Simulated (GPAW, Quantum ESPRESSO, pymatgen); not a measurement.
# HgSe: is the PBE cell converged?

A determination of HgSe (Inorganic Materials (USSR) (see: Izv.Akad.Nauk, Neorg.Mater.) 4 30 1968; from the Crystallography Open Database) has the symmetry F-43m by its coordinates and, in the standard setting, a = 6.0780 Å; the temperature isn't stated. The entry comes from a compilation or from a paper whose title names another subject. Of 2 other database entries left by a screen for date, conditions and known doubts (one for each paper, copies merged, outliers from papers on other subjects dropped), 2 agree within 0.3 % on the edges; their volumes differ by -0.3 to +0.3 %. The runs start from another database entry of the same phase, one of these (a = 6.0720 Å). The calculations give a static lattice, without the thermal and zero-point expansion that the measured cell holds, so a cell somewhat smaller than measured can be the better one. Before PBE is judged against this, how far do numerical settings and the program move its result?

Program: Quantum ESPRESSO 7.5. Level of theory: plane-wave DFT, scalar-relativistic, without spin-orbit coupling; levels PBE, program as each step says. Results are calculated unless marked as measured.

Report form: the programs' logs are mostly left out.

## (1) The structure

The structure is cubic, space group F-43m (No. 216). Conventional cell: a = 6.072 Å, b = 6.072 Å, c = 6.072 Å, α = 90.00°, β = 90.00°, γ = 90.00°. Nearest to Hg lie 4 Se at 2.63 Å. Nearest to Se lie 4 Hg at 2.63 Å. Farther neighbours and most contacts between anions are not listed.

## (2) PBE, the base run (Quantum ESPRESSO, GBRV 1.5 ultrasoft)

PBE is the base level; it sets the cell against which the other runs are read. The cutoff is 544 eV.

The input, pw.in:

```
&control
  calculation = 'vc-relax'
  pseudo_dir = './'
  outdir = './tmp'
  disk_io = 'none'
  tstress = .true.
  tprnfor = .true.
  forc_conv_thr = 3.89e-04
  etot_conv_thr = 1.0e-4
  nstep = 60
/
&system
  ibrav = 0
  nat = 2
  ntyp = 2
  ecutwfc = 40
  ecutrho = 240
  occupations = 'smearing'
  smearing = 'fd'
  degauss = 0.00367
/
&electrons
  conv_thr = 1.0e-08
  mixing_beta = 0.4
  electron_maxstep = 120
/
&ions
/
&cell
  press_conv_thr = 0.15
/
ATOMIC_SPECIES
  Hg 200.592 hg_pbe_v1.uspp.F.UPF
  Se 78.971 se_pbe_v1.uspp.F.UPF
CELL_PARAMETERS angstrom
  0.00000000 3.03600000 3.03600000
  3.03600000 0.00000000 3.03600000
  3.03600000 3.03600000 0.00000000
ATOMIC_POSITIONS crystal
  Hg 0.00000000 0.00000000 0.00000000
  Se 0.25000000 0.25000000 0.25000000
K_POINTS automatic
  8 8 8 0 0 0
```

The run is started by

```bash
$ OMP_NUM_THREADS=1 mpirun -n 4 pw.x -nk 4 -in pw.in > pw.x.log
```

It took 22 s on 4 MPI ranks of Arm Neoverse V2, shared host; peak memory 0.38 GiB.

The steps of the relaxation:

```tsv
step	energy less that of the first step (eV)	largest force (eV/Å)	volume (Å³)
1	0.0000	0.0000	55.97
2	-0.0385	0.0000	57.42
3	-0.0655	0.0000	59.04
4	-0.0792	0.0000	61.17
5	-0.0794	0.0000	61.45
6	-0.0794	0.0000	61.47
7	-0.0802	0.0000	61.47
```

```tsv
conventional cell, symmetrised	before	after	change
a (Å)	6.072	6.265	+3.2 %
b (Å)	6.072	6.265	+3.2 %
c (Å)	6.072	6.265	+3.2 %
volume (Å³/atom)	27.98	30.74	+9.8 %
```

Final coordinates:

```xyz
2
Lattice="0.0000 3.1325 3.1325 3.1325 0.0000 3.1325 3.1325 3.1325 0.0000" Properties=species:S:1:pos:R:3 pbc="T T T"
Hg    0.0000    0.0000    0.0000
Se    1.5662    1.5662    1.5662
```

Quantum ESPRESSO ends a cell relaxation with one calculation on a basis chosen anew, whose energy isn't comparable with those of the walk. The program keeps the symmetry of the start, so no distortion to lower symmetry was tested.

Conventional cell: a = 6.2649 Å (+3.08 %); volume 30.737 Å³ an atom.

PBE: volume error +9.5 %.

## (3) PBE, k-mesh 4×4×4

This run takes the base input with another k-mesh, to see whether the cell has converged in Brillouin-zone sampling.

pw.in, as its differences from that of step 2:

```diff
@@ -42,2 +42,2 @@
 K_POINTS automatic
-  8 8 8 0 0 0
+  4 4 4 0 0 0
```

The job ended after 11 s (4 MPI ranks; peak memory 0.37 GiB; 44 s of CPU time).

Conventional cell: a = 6.2799 Å (+3.32 %); volume 30.958 Å³ an atom.

PBE, k-mesh 4×4×4: volume error +10.3 %, against +9.5 % for PBE; the edges move by 0.24 % at most.

## (4) PBE, cutoff 735 eV

This run takes the base input with another plane-wave cutoff, for wavefunctions and density alike. Stress converges more slowly with the basis than energy does, so cells feel a low cutoff first.

pw.in, as its differences from that of step 3:

```diff
@@ -15,4 +15,4 @@
   ntyp = 2
-  ecutwfc = 40
-  ecutrho = 240
+  ecutwfc = 54
+  ecutrho = 324
   occupations = 'smearing'
@@ -42,2 +42,2 @@
 K_POINTS automatic
-  4 4 4 0 0 0
+  8 8 8 0 0 0
```

Run time: 30 s. Hardware: 4 MPI ranks; peak memory 0.46 GiB.

Conventional cell: a = 6.2642 Å (+3.06 %); volume 30.726 Å³ an atom.

PBE, cutoff 735 eV: volume error +9.5 %, against +9.5 % for PBE; the edges move by 0.01 % at most.

## (5) PBE, cutoff 408 eV

pw.in, as its differences from that of step 4:

```diff
@@ -15,4 +15,4 @@
   ntyp = 2
-  ecutwfc = 54
-  ecutrho = 324
+  ecutwfc = 30
+  ecutrho = 180
   occupations = 'smearing'
```

Run time: 14 s. Hardware: 4 MPI ranks; peak memory 0.32 GiB; 55 s of CPU time.

Conventional cell: a = 6.2646 Å (+3.07 %); volume 30.731 Å³ an atom.

PBE, cutoff 408 eV: volume error +9.5 %, against +9.5 % for PBE; the edges move by 0.01 % at most.

## (6) PBE, k-mesh 10×10×10

pw.in, as its differences from that of step 5:

```diff
@@ -15,4 +15,4 @@
   ntyp = 2
-  ecutwfc = 30
-  ecutrho = 180
+  ecutwfc = 40
+  ecutrho = 240
   occupations = 'smearing'
@@ -42,2 +42,2 @@
 K_POINTS automatic
-  8 8 8 0 0 0
+  10 10 10 0 0 0
```

Wall time 29 s (4 MPI ranks); peak memory 0.39 GiB; 1.9 min of CPU time.

Conventional cell: a = 6.2646 Å (+3.07 %); volume 30.732 Å³ an atom.

PBE, k-mesh 10×10×10: volume error +9.5 %, against +9.5 % for PBE; the edges move by 0.01 % at most.

## (7) PBE (GPAW)

PBE is run once more in GPAW, as an independent check.

An ASE script drives it: GPAW 26.7.0, plane waves to 700 eV, k-mesh 8×8×8, Fermi–Dirac 0.05 eV, symmetry fixed, BFGS on atoms and cell to 0.01 eV/Å.

The run is started by

```bash
$ OMP_NUM_THREADS=1 mpirun -n 4 gpaw python run.py > run.log
```

Conventional cell: a = 6.2691 Å (+3.14 %); volume 30.798 Å³ an atom.

PBE (GPAW): volume error +9.7 %, against +9.5 % for PBE; the edges move by 0.07 % at most.

## (8) PBE (QE, PseudoDojo)

Quantum ESPRESSO runs PBE again with another set of potentials, PseudoDojo 0.4.1 norm-conserving, and a cutoff of 1143 eV that wasn't tested.

pw.in, as its differences from that of step 6:

```diff
@@ -15,4 +15,4 @@
   ntyp = 2
-  ecutwfc = 40
-  ecutrho = 240
+  ecutwfc = 84
+  ecutrho = 336
   occupations = 'smearing'
@@ -32,4 +32,4 @@
 ATOMIC_SPECIES
-  Hg 200.592 hg_pbe_v1.uspp.F.UPF
-  Se 78.971 se_pbe_v1.uspp.F.UPF
+  Hg 200.592 Hg.upf
+  Se 78.971 Se.upf
 CELL_PARAMETERS angstrom
@@ -42,2 +42,2 @@
 K_POINTS automatic
-  10 10 10 0 0 0
+  8 8 8 0 0 0
```

The run is started by

```bash
$ OMP_NUM_THREADS=1 mpirun -n 4 pw.x -nk 4 -in pw.in > pw.x.log
```

Wall time 57 s (4 MPI ranks); peak memory 0.42 GiB.

Conventional cell: a = 6.2497 Å (+2.82 %); volume 30.513 Å³ an atom.

The last calculation, on a fresh basis, leaves +0.14 GPa. That residue limits the comparison, and a cutoff test may show a larger error.

PBE (QE, PseudoDojo): volume error +8.7 %, against +9.5 % for PBE; the edges move by 0.24 % at most; the session doesn't test why.

## (9) All runs together

```tsv
run	Δa (%)	ΔV (%)	wall time
PBE	+3.08	+9.5	22 s
PBE, k-mesh 4×4×4	+3.32	+10.3	11 s
PBE, cutoff 735 eV	+3.06	+9.5	30 s
PBE, cutoff 408 eV	+3.07	+9.5	14 s
PBE, k-mesh 10×10×10	+3.07	+9.5	29 s
PBE (GPAW)	+3.14	+9.7	-
PBE (QE, PseudoDojo)	+2.82	+8.7	57 s
```

Quantum ESPRESSO times are on 4 MPI ranks of Arm Neoverse V2, shared host.

## (10) Summary of results

```
measured volume                  : 28.067 Å³ an atom
PBE, base settings               : 30.737 Å³ an atom (+9.5 %)
range over the runs of the table : +8.7 to +10.3 %
```

In words: Among the runs of the table, settings and programs move the PBE volume by 0.8 points at most (PBE (QE, PseudoDojo)) and single edges by 0.25 %, against a volume error of +9.5 % in the base run. A denser mesh and a higher cutoff move no edge by more than 0.02 %. Across programs and their potentials the volume differs by +0.2 points (PBE (GPAW)) and -0.8 points (PBE (QE, PseudoDojo)); their own cutoffs and meshes weren't tested, so this compares set-ups and not programs. Thermal and zero-point motion add to the measured volume, from a few tenths of a percent in stiff or open networks to a few percent in soft salts, soft metals and crystals of the lightest elements. A static lattice lacks it, so the fair target lies below the measured volume, by an amount that wasn't calculated. The other entries differ from the reference by up to 0.3 % in volume. No run shown here has spin-orbit coupling, which can matter for elements this heavy. The series held 12 more runs that this account leaves out, of which 2 used unsound settings on purpose. Their results may lie outside the ranges given here.

[Logs are printed without paths, hosts, clocks, repeated set-up lines and the standing remarks that a program may print on its own settings, such as how far it seeks lower states.]

[Hosts, paths, dates, database ids (printed as entryN), source tags and the programs' standing remarks are cut or masked in the printed files.]

[Quantum ESPRESSO's closing line is left out.]
